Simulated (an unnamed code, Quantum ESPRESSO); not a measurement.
# CsI (Pm-3m): converging a phonon run, part 4 of 5

Aim: how the phonons of CsI (Pm-3m) move with one setting.

Quantum ESPRESSO 7.5; DFT PBEsol, scalar-relativistic, plane waves, PseudoDojo norm-conserving pseudopotentials.

So far. Step 17 (Linear response at Γ, ecutrho 420 Ry): The highest optical mode without the LO-TO term lies at 57.8 cm⁻¹, +0.0 from the run before. Step 19 (Zone-centre response, ecutrho 560 Ry): The highest optical mode without the LO-TO term lies at 57.8 cm⁻¹, +0.0 from the run before. The relaxed cell has a = 4.508 Å (conventional setting).

## Step 20: Self-consistent run for the response, ecutrho 700 Ry

File scf.in:

```
 &control
    calculation='scf',
    prefix='x',
    outdir='./tmp',
    pseudo_dir='./pseudo',
    tprnfor=.true.,
    tstress=.true.,
 /
 &system
    ibrav=1,
    celldm(1)=8.51871082,
    nat=2,
    ntyp=2,
    ecutwfc=70.0,
    ecutrho=700.0,
    occupations='fixed',
    nbnd=10,
 /
 &electrons
    conv_thr=1.0d-12,
    mixing_beta=0.7,
    electron_maxstep=100,
 /
ATOMIC_SPECIES
 Cs    132.9055  Cs.upf
 I     126.9045  I.upf
ATOMIC_POSITIONS crystal
 Cs     0.000000000   0.000000000   0.000000000
 I      0.500000000   0.500000000   0.500000000
K_POINTS automatic
 4 4 4 0 0 0
```

The run is started by

```console
$ OMP_NUM_THREADS=1 mpirun -n 2 pw.x -nk 2 -in scf.in > scf.out
```

What it wrote:

```text
[banners, grids, parts of the stress and lines that vanish by symmetry left out]
[banner, memory and clock lines left out]
Program PWSCF v.7.5

[...]
kinetic-energy cutoff     =      70.0000  Ry
     charge density cutoff     =     700.0000  Ry
     scf convergence threshold =      1.0E-12
[...]
Exchange-correlation= PBESOL
                           (   1   4  10   8   0   0   0)
[...]
48 Sym. Ops., with inversion, found
[...]
number of k points=    10
[...]
End of self-consistent calculation
[...]
highest occupied, lowest unoccupied level (ev):     3.3615    7.1984
!    total energy              =     -72.87156034 Ry
[...]
convergence has been achieved in  11 iterations
[...]
atom    1 type  1   force =     0.00000000    0.00000000    0.00000000
     atom    2 type  2   force =     0.00000000    0.00000000    0.00000000
     Total force =     0.000000     Total SCF correction =     0.000000
[...]
total   stress  (Ry/bohr**3)                   (kbar)     P=       -0.01
[...]
XML data file, charge density, pseudopotentials, collected wavefunctions
```

Hardware: 2 MPI ranks of AMD EPYC 9R14 (Zen 4), shared host.

## Step 21: Zone-centre response, ecutrho 700 Ry

It starts from a fresh copy of the ground state of step 20.

File ph.in:

```
phonons
 &inputph
    prefix='x',
    outdir='./tmp',
    fildyn='s.dyn',
    tr2_ph=1.0d-18,
    epsil=.true.,
 /
0.000000000000 0.000000000000 0.000000000000
```

The run is started by

```console
$ OMP_NUM_THREADS=1 mpirun -n 2 ph.x -nk 2 -in ph.in > ph.out
```

What it wrote:

```text
[banners, grids, parts of the stress and lines that vanish by symmetry left out]
[banner, memory and clock lines left out]
Program PHONON v.7.5

[...]
Exchange-correlation= PBESOL
                           (   1   4  10   8   0   0   0)
[...]
kinetic-energy cut-off    =      70.0000  Ry
     charge density cut-off    =     700.0000  Ry
     convergence threshold     =      1.0E-18
[...]
Exchange-correlation= PBESOL
                           (   1   4  10   8   0   0   0)
[...]
q = (   0.0000000   0.0000000   0.0000000 )
     49 Sym.Ops. (with q -> -q+G )
     G cutoff = 1286.7259  ( 193511 G-vectors)     FFT grid: ( 72, 72, 72)
     G cutoff =  514.6904  (  48885 G-vectors)  smooth grid: ( 45, 45, 45)
     number of k points=    10
[...]
Mode symmetry, O_h (m-3m)  point group:
[...]
Dielectric constant
[...]
End of electric fields calculation
          Dielectric constant in cartesian axis
[...]
Ey  (        0.00000        1.32409        0.00000 )
      Ez  (        0.00000        0.00000        1.32409 )
           atom    2  I     Mean Z*:       -1.38365
      Ex  (       -1.38365        0.00000        0.00000 )
      Ey  (        0.00000       -1.38365        0.00000 )
      Ez  (        0.00000        0.00000       -1.38365 )
          Effective charges Sum: Mean:       -0.05957
[...]
Effective charges (d Force / dE) in cartesian axis with asr applied:
           atom    1  Cs    Mean Z*:        1.35387
[...]
atom    2  I     Mean Z*:       -1.35387
[...]
q = (    0.000000000   0.000000000   0.000000000 )
[...]
freq (    1) =      -0.040278 [THz] =      -1.343518 [cm-1]
     freq (    2) =      -0.040278 [THz] =      -1.343518 [cm-1]
     freq (    3) =      -0.040278 [THz] =      -1.343518 [cm-1]
     freq (    4) =       1.733376 [THz] =      57.819190 [cm-1]
     freq (    5) =       1.733376 [THz] =      57.819190 [cm-1]
     freq (    6) =       1.733376 [THz] =      57.819190 [cm-1]
[...]
Mode symmetry, O_h (m-3m)  point group:
     freq (   1-   3) =         -1.3  [cm-1]   --> T_1u G_15  G_4- I
     freq (   4-   6) =         57.8  [cm-1]   --> T_1u G_15  G_4- I
```

Hardware: 2 MPI ranks.

The highest optical mode without the LO-TO term lies at 57.8 cm⁻¹, +0.0 from the run before.

## Step 22: Self-consistent run for the response, ecutrho 840 Ry

Changes to scf.in since step 20:

```diff
@@ -14,3 +14,3 @@
     ecutwfc=70.0,
-    ecutrho=700.0,
+    ecutrho=840.0,
     occupations='fixed',
```

The run is started by

```console
$ OMP_NUM_THREADS=1 mpirun -n 2 pw.x -nk 2 -in scf.in > scf.out
```

What it wrote:

```text
[banners, grids, parts of the stress and lines that vanish by symmetry left out]
[banner, memory and clock lines left out]
Program PWSCF v.7.5

[...]
kinetic-energy cutoff     =      70.0000  Ry
     charge density cutoff     =     840.0000  Ry
     scf convergence threshold =      1.0E-12
[...]
Exchange-correlation= PBESOL
                           (   1   4  10   8   0   0   0)
[...]
48 Sym. Ops., with inversion, found
[...]
number of k points=    10
[...]
End of self-consistent calculation
[...]
highest occupied, lowest unoccupied level (ev):     3.3615    7.1984
!    total energy              =     -72.87156034 Ry
[...]
convergence has been achieved in  11 iterations
[...]
atom    1 type  1   force =     0.00000000    0.00000000    0.00000000
     atom    2 type  2   force =     0.00000000    0.00000000    0.00000000
     Total force =     0.000000     Total SCF correction =     0.000000
[...]
total   stress  (Ry/bohr**3)                   (kbar)     P=       -0.01
[...]
XML data file, charge density, pseudopotentials, collected wavefunctions
```

## Step 23: Zone-centre response, ecutrho 840 Ry

It starts from a fresh copy of the ground state of step 22.

ph.in is that of step 21.

The run is started by

```console
$ OMP_NUM_THREADS=1 mpirun -n 2 ph.x -nk 2 -in ph.in > ph.out
```

What it wrote:

```text
[banners, grids, parts of the stress and lines that vanish by symmetry left out]
[banner, memory and clock lines left out]
Program PHONON v.7.5

[...]
Exchange-correlation= PBESOL
                           (   1   4  10   8   0   0   0)
[...]
kinetic-energy cut-off    =      70.0000  Ry
     charge density cut-off    =     840.0000  Ry
     convergence threshold     =      1.0E-18
[...]
Exchange-correlation= PBESOL
                           (   1   4  10   8   0   0   0)
[...]
q = (   0.0000000   0.0000000   0.0000000 )
     49 Sym.Ops. (with q -> -q+G )
     G cutoff = 1544.0711  ( 254127 G-vectors)     FFT grid: ( 80, 80, 80)
     G cutoff =  514.6904  (  48885 G-vectors)  smooth grid: ( 45, 45, 45)
     number of k points=    10
[...]
Mode symmetry, O_h (m-3m)  point group:
[...]
Dielectric constant
[...]
End of electric fields calculation
          Dielectric constant in cartesian axis
[...]
Ey  (        0.00000        1.32409        0.00000 )
      Ez  (        0.00000        0.00000        1.32409 )
           atom    2  I     Mean Z*:       -1.38365
      Ex  (       -1.38365        0.00000        0.00000 )
      Ey  (        0.00000       -1.38365        0.00000 )
      Ez  (        0.00000        0.00000       -1.38365 )
          Effective charges Sum: Mean:       -0.05957
[...]
Effective charges (d Force / dE) in cartesian axis with asr applied:
           atom    1  Cs    Mean Z*:        1.35387
[...]
atom    2  I     Mean Z*:       -1.35387
[...]
q = (    0.000000000   0.000000000   0.000000000 )
[...]
freq (    1) =      -0.037951 [THz] =      -1.265907 [cm-1]
     freq (    2) =      -0.037951 [THz] =      -1.265907 [cm-1]
     freq (    3) =      -0.037951 [THz] =      -1.265907 [cm-1]
     freq (    4) =       1.733427 [THz] =      57.820917 [cm-1]
     freq (    5) =       1.733427 [THz] =      57.820917 [cm-1]
     freq (    6) =       1.733427 [THz] =      57.820917 [cm-1]
[...]
Mode symmetry, O_h (m-3m)  point group:
     freq (   1-   3) =         -1.3  [cm-1]   --> T_1u G_15  G_4- I
     freq (   4-   6) =         57.8  [cm-1]   --> T_1u G_15  G_4- I
```

The highest optical mode without the LO-TO term lies at 57.8 cm⁻¹, +0.0 from the run before.

## Step 24: The series together: ecutrho/ecutwfc

No sum rule. Series, by row:

| ecutrho/ecutwfc | mode 1 (cm⁻¹) | mode 2 (cm⁻¹) | mode 3 (cm⁻¹) | mode 4 (cm⁻¹) | mode 5 (cm⁻¹) | mode 6 (cm⁻¹) | mean ε∞ | pressure (GPa) |
| --- | --- | --- | --- | --- | --- | --- | --- | --- |
| 4 | -1.74 | -1.74 | -1.74 | 57.81 | 57.81 | 57.81 | 3.59 | 0 |
| 6 | -1.53 | -1.53 | -1.53 | 57.81 | 57.81 | 57.81 | 3.59 | 0 |
| 8 | -1.34 | -1.34 | -1.34 | 57.82 | 57.82 | 57.82 | 3.59 | 0 |
| 10 | -1.34 | -1.34 | -1.34 | 57.82 | 57.82 | 57.82 | 3.59 | 0 |
| 12 | -1.27 | -1.27 | -1.27 | 57.82 | 57.82 | 57.82 | 3.59 | 0 |

Shifts of the modes along the series. Frequency less that of the tightest run, optical mode 1 against ecutrho/ecutwfc:

| ecutrho/ecutwfc | frequency less that of the tightest run, optical mode 1 (cm⁻¹) |
| --- | --- |
| 4.00 | -0.01 |
| 6.00 | -0.01 |
| 8.00 | 0 |
| 10.00 | 0 |
| 12.00 | 0 |

The optical modes lie up to 0.0 cm⁻¹ from the reference run of the series, and 0.00 cm⁻¹ in the run next to it. These are the frequencies of ph.x before the sum rule.

(Part 4 of 5 ends here.)

[Host names and launcher messages were left out of these logs when they were recorded.]

[Logs are printed without paths, hosts, clocks, repeated set-up lines and the standing remarks that a program may print on its own settings, such as how far it seeks lower states.]

[Hosts, paths, dates, database ids (printed as entryN), source tags and the programs' standing remarks are cut or masked in the printed files.]
